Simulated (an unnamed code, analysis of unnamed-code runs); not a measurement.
# Ni2P2O7 (C2/m): does an added hole stay on Ni?

Aim: the energy barrier that a trapped hole meets when it moves from one Ni atom to another one nearby in Ni2P2O7 (C2/m). The model is a cell of 88 host atoms.

Program: the unnamed code. Level of theory: plane-wave PAW DFT, PBEsol+U; relaxation of all atoms of a supercell at fixed charge in a uniform background; PAW set soft_1. Results are calculated unless marked as measured.

### 1. Starting point

The cell holds 88 atoms: 16 Ni, 16 P and 56 O. Its edges and angles: a = 10.450 Å, b = 10.450 Å, c = 8.936 Å, α = 97.7°, β = 97.7°, γ = 104.3°. It derives from Ni2P2O7 (space group C2/m). Nearest the centre at fractional (0.093, 0.657, 0.250): O33 at 1.28 Å, O29 at 1.74 Å, Ni23 at 1.90 Å, P26 at 1.94 Å, O30 at 2.08 Å, O28 at 2.48 Å, O27 at 2.50 Å, O75 at 2.54 Å.

Hubbard terms: Ni d 5.0 eV. They were chosen, not fitted, to curb self-interaction in the shells named, the trial site's among them. The two sites are Ni24 and Ni68. The cell's shortest repeat is 8.9 Å. The host's moments were started antiferromagnetic in the unit cell, high spin; both sites carry the same spin direction.

### 2. The cell without the carrier

The neutral cell is relaxed first, from small random displacements, so that bond lengths and moments with the carrier can be set beside those of a relaxed cell without it.

neutral.relax/input.yaml

```yaml
crystal:
  lattice:
    - [6.41278138, -8.25047767, 0.00100909]
    - [6.41278138, 8.25047767, 0.00100909]
    - [-1.95584229, 0.0, 8.71927883]
  atoms:
    - { symbol: Ni, position: [0.156728, 0.343272, 0.25], spin: 2.0 }
    - { symbol: Ni, position: [0.343272, 0.156728, 0.25], spin: -2.0 }
    - { symbol: P, position: [0.388854, 0.388854, 0.046492] }
    - { symbol: P, position: [0.111146, 0.111146, 0.453508] }
    - { symbol: O, position: [0.0, 0.0, 0.0] }
    - { symbol: O, position: [0.309124, 0.309124, 0.390703] }
    - { symbol: O, position: [0.190876, 0.190876, 0.109297] }
    - { symbol: O, position: [0.193302, 0.037775, 0.361106] }
    - { symbol: O, position: [0.462225, 0.306698, 0.138894] }
    - { symbol: O, position: [0.306698, 0.462225, 0.138894] }
    - { symbol: O, position: [0.037775, 0.193302, 0.361106] }
    - { symbol: Ni, position: [0.156728, 0.343272, 0.75], spin: 2.0 }
    - { symbol: Ni, position: [0.343272, 0.156728, 0.75], spin: -2.0 }
    - { symbol: P, position: [0.388854, 0.388854, 0.546492] }
    - { symbol: P, position: [0.111146, 0.111146, 0.953508] }
    - { symbol: O, position: [0.0, 0.0, 0.5] }
    - { symbol: O, position: [0.309124, 0.309124, 0.890703] }
    - { symbol: O, position: [0.190876, 0.190876, 0.609297] }
    - { symbol: O, position: [0.193302, 0.037775, 0.861106] }
    - { symbol: O, position: [0.462225, 0.306698, 0.638894] }
    - { symbol: O, position: [0.306698, 0.462225, 0.638894] }
    - { symbol: O, position: [0.037775, 0.193302, 0.861106] }
    - { symbol: Ni, position: [0.156728, 0.843272, 0.25], spin: 2.0 }
    - { symbol: Ni, position: [0.343272, 0.656728, 0.25], spin: -2.0 }
    - { symbol: P, position: [0.388854, 0.888854, 0.046492] }
    - { symbol: P, position: [0.111146, 0.611146, 0.453508] }
    - { symbol: O, position: [0.0, 0.5, 0.0] }
    - { symbol: O, position: [0.309124, 0.809124, 0.390703] }
    - { symbol: O, position: [0.190876, 0.690876, 0.109297] }
    - { symbol: O, position: [0.193302, 0.537775, 0.361106] }
    - { symbol: O, position: [0.462225, 0.806698, 0.138894] }
    - { symbol: O, position: [0.306698, 0.962225, 0.138894] }
    - { symbol: O, position: [0.037775, 0.693302, 0.361106] }
    - { symbol: Ni, position: [0.156728, 0.843272, 0.75], spin: 2.0 }
    - { symbol: Ni, position: [0.343272, 0.656728, 0.75], spin: -2.0 }
    - { symbol: P, position: [0.388854, 0.888854, 0.546492] }
    - { symbol: P, position: [0.111146, 0.611146, 0.953508] }
    - { symbol: O, position: [0.0, 0.5, 0.5] }
    - { symbol: O, position: [0.309124, 0.809124, 0.890703] }
    - { symbol: O, position: [0.190876, 0.690876, 0.609297] }
    - { symbol: O, position: [0.193302, 0.537775, 0.861106] }
    - { symbol: O, position: [0.462225, 0.806698, 0.638894] }
    - { symbol: O, position: [0.306698, 0.962225, 0.638894] }
    - { symbol: O, position: [0.037775, 0.693302, 0.861106] }
    - { symbol: Ni, position: [0.656728, 0.343272, 0.25], spin: 2.0 }
    - { symbol: Ni, position: [0.843272, 0.156728, 0.25], spin: -2.0 }
    - { symbol: P, position: [0.888854, 0.388854, 0.046492] }
    - { symbol: P, position: [0.611146, 0.111146, 0.453508] }
    - { symbol: O, position: [0.5, 0.0, 0.0] }
    - { symbol: O, position: [0.809124, 0.309124, 0.390703] }
    - { symbol: O, position: [0.690876, 0.190876, 0.109297] }
    - { symbol: O, position: [0.693302, 0.037775, 0.361106] }
    - { symbol: O, position: [0.962225, 0.306698, 0.138894] }
    - { symbol: O, position: [0.806698, 0.462225, 0.138894] }
    - { symbol: O, position: [0.537775, 0.193302, 0.361106] }
    - { symbol: Ni, position: [0.656728, 0.343272, 0.75], spin: 2.0 }
    - { symbol: Ni, position: [0.843272, 0.156728, 0.75], spin: -2.0 }
    - { symbol: P, position: [0.888854, 0.388854, 0.546492] }
    - { symbol: P, position: [0.611146, 0.111146, 0.953508] }
    - { symbol: O, position: [0.5, 0.0, 0.5] }
    - { symbol: O, position: [0.809124, 0.309124, 0.890703] }
    - { symbol: O, position: [0.690876, 0.190876, 0.609297] }
    - { symbol: O, position: [0.693302, 0.037775, 0.861106] }
    - { symbol: O, position: [0.962225, 0.306698, 0.638894] }
    - { symbol: O, position: [0.806698, 0.462225, 0.638894] }
    - { symbol: O, position: [0.537775, 0.193302, 0.861106] }
    - { symbol: Ni, position: [0.656728, 0.843272, 0.25], spin: 2.0 }
    - { symbol: Ni, position: [0.843272, 0.656728, 0.25], spin: -2.0 }
    - { symbol: P, position: [0.888854, 0.888854, 0.046492] }
    - { symbol: P, position: [0.611146, 0.611146, 0.453508] }
    - { symbol: O, position: [0.5, 0.5, 0.0] }
    - { symbol: O, position: [0.809124, 0.809124, 0.390703] }
    - { symbol: O, position: [0.690876, 0.690876, 0.109297] }
    - { symbol: O, position: [0.693302, 0.537775, 0.361106] }
    - { symbol: O, position: [0.962225, 0.806698, 0.138894] }
    - { symbol: O, position: [0.806698, 0.962225, 0.138894] }
    - { symbol: O, position: [0.537775, 0.693302, 0.361106] }
    - { symbol: Ni, position: [0.656728, 0.843272, 0.75], spin: 2.0 }
    - { symbol: Ni, position: [0.843272, 0.656728, 0.75], spin: -2.0 }
    - { symbol: P, position: [0.888854, 0.888854, 0.546492] }
    - { symbol: P, position: [0.611146, 0.611146, 0.953508] }
    - { symbol: O, position: [0.5, 0.5, 0.5] }
    - { symbol: O, position: [0.809124, 0.809124, 0.890703] }
    - { symbol: O, position: [0.690876, 0.690876, 0.609297] }
    - { symbol: O, position: [0.693302, 0.537775, 0.861106] }
    - { symbol: O, position: [0.962225, 0.806698, 0.638894] }
    - { symbol: O, position: [0.806698, 0.962225, 0.638894] }
    - { symbol: O, position: [0.537775, 0.693302, 0.861106] }
basis:
  ecutwfc: 420
  xc_grid: 2
hamiltonian:
  xc: pbesol
  hubbard:
    sites: [{ species: Ni, l: d, u_eff: 5.0 }]
    projectors: ortho-atomic
  pseudopotentials: { kind: paw, paw: { folder: soft_1 }, xc_functional: pbe }
kpoints:
  mp_grid: { grid: [1, 1, 1] }
magnetization:
  spin_polarized: true
  initial_magnetization: 0
  spin_locking: { lock_magnetization: hard }
scf:
  occupations: { method: fermi_dirac, width: 0.01 }
  max_iter: 120
  lower_state_search: "off"
output:
  forces: true
relax:
  f_tol: 0.02
  max_steps: 70
  random_displacement: { amplitude: 0.04, seed: 5621 }
checkpoint:
  write: "../neutral.relax.run"
  compress: false
  write_wavefunctions: true
  write_every: 100000
```

Launch:

```sh
$ dft run input.yaml --threads 4 --pin off --max-ram 18841MiB --backend cpu --events-out ev --progress --plain --runs-dir out
```

Numbers of over 12 decimals in the logs are rounded to 6 here.

The log of the run:

```text
[... repeated set-up lines and file paths are left out, and long positions are rounded to six places ...]
Engine: dft, aarch64-unknown-linux-gnu
Pseudopotentials: kind: paw
Pseudopotential: Ni, paw, valence charge 18, recommended cutoff 420 eV (normal), soft_1/Ni.paw
Pseudopotential: P, paw, valence charge 5, recommended cutoff 420 eV (normal), soft_1/P.paw
Pseudopotential: O, paw, valence charge 6, recommended cutoff 420 eV (normal), soft_1/O.paw
Functional definition: PBEsol
  exchange = pbesol_x
  correlation = pbesol_c
Crystal: 88 atoms, lattice volume = 922.681 Å³
Basis set: ecut = 420 eV, 18077 PW (Γ), exchange–correlation on 144×144×120 points (8 copies of the dense FFT grid, shifted against one another)
Bands: 440, of which v1, the nominal top of the filled ones, is band 352 counted from 1 (351 counted from 0)
Symmetry: 1 space group operations
k-points: 1
Non-local potential: Ni, projectors of the file, l = 0: 3, l = 1: 2, l = 2: 3, l = 3: 1
Non-local potential: P, projectors of the file, l = 0: 2, l = 1: 2, l = 2: 1
Non-local potential: O, projectors of the file, l = 0: 2, l = 1: 2, l = 2: 1
PAW form: soft (Blöchl's): semilocal exchange-correlation on the pseudo side does not see the compensation charge
PAW frozen core: Ni, regenerated for the run's functional, and the local potential with it (the file was generated under x = pbe(κ = 0.804, μ = 0.219515), c = pbe(β = 0.066725))
PAW frozen core: P, regenerated for the run's functional, and the local potential with it (the file was generated under x = pbe(κ = 0.804, μ = 0.219515), c = pbe(β = 0.066725))
[...]
atom  28  O     -0.00096235     0.00003805     0.00237754
  atom  29  O     -0.00015936     0.00055922    -0.00032676
  atom  30  O      0.00085538    -0.00192121    -0.00183534
  [... 2 atoms left out ...]
  atom  33  O     -0.00182247     0.00101651    -0.00126677
  [... 34 atoms left out ...]
  atom  68  Ni     0.00076350    -0.00268290    -0.00128803
  [... 6 atoms left out ...]
  atom  75  O      0.00138636    -0.00027914    -0.00053354
  [... 13 atoms left out ...]
  max |Σ_I F_I| component: 4.49e-5 eV/Å
--- Band table (eV) ---
  k-point 0 ↑: bands = ["-96.5166", "-96.5138", "-96.5120", "-96.5110", [... 432 left out ...] "17.3864", "17.3869", "17.6822", "17.6830"]
  k-point 0 ↓: bands = ["-96.5129", "-96.5119", "-96.5116", "-96.5106", [... 432 left out ...] "17.3864", "17.3867", "17.6821", "17.6827"]
Occupation matrices written to <dir>
--- Relaxed structure (5 steps of the walk, 5 accepted, 0 SCFs on fresh bases) ---
  F+E_penalty+E_count = -136117.69811670 eV   max|allowed force component| = 7.570e-3 eV/Å
  atoms:
    - { symbol: Ni, position: [0.156398, 0.343319, 0.249757] }
    - { symbol: Ni, position: [0.343219, 0.156618, 0.249821] }
    [... 20 atoms left out ...]
    - { symbol: Ni, position: [0.156627, 0.843523, 0.249867] }
    - { symbol: Ni, position: [0.343449, 0.656788, 0.249803] }
    [... 1 atom left out ...]
    - { symbol: P, position: [0.110948, 0.611368, 0.453362] }
    - { symbol: O, position: [0.000758, 0.499336, -0.000167] }
    - { symbol: O, position: [0.309387, 0.809425, 0.390576] }
    - { symbol: O, position: [0.190764, 0.690849, 0.109077] }
    - { symbol: O, position: [0.192811, 0.537779, 0.361020] }
    [... 2 atoms left out ...]
    - { symbol: O, position: [0.038029, 0.693764, 0.360976] }
    [... 34 atoms left out ...]
    - { symbol: Ni, position: [0.843511, 0.656845, 0.249818] }
    [... 6 atoms left out ...]
    - { symbol: O, position: [0.962228, 0.807134, 0.138485] }
    [... 13 atoms left out ...]
[key lines of the parts left out:]
SCF converged after 4 iterations
Magnetization: 0.0000 μB (352.0000 up, 352.0000 down)
Free energy (F): -136117.698117 eV
Fermi energy:    8.496272 (↑ 8.496739, ↓ 8.495848) eV
```

The job ended after 2.6 min (4 threads of Arm Neoverse V2, shared host; peak memory 2.5 GiB).

The largest displacement from an ideal site is 0.013 Å.

(Continued in part 2 of 2.)

[Logs are printed without paths, hosts, clocks, repeated set-up lines and the standing remarks that a program may print on its own settings, such as how far it seeks lower states.]

[Hosts, paths, dates, database ids (printed as entryN), source tags and the programs' standing remarks are cut or masked in the printed files.]
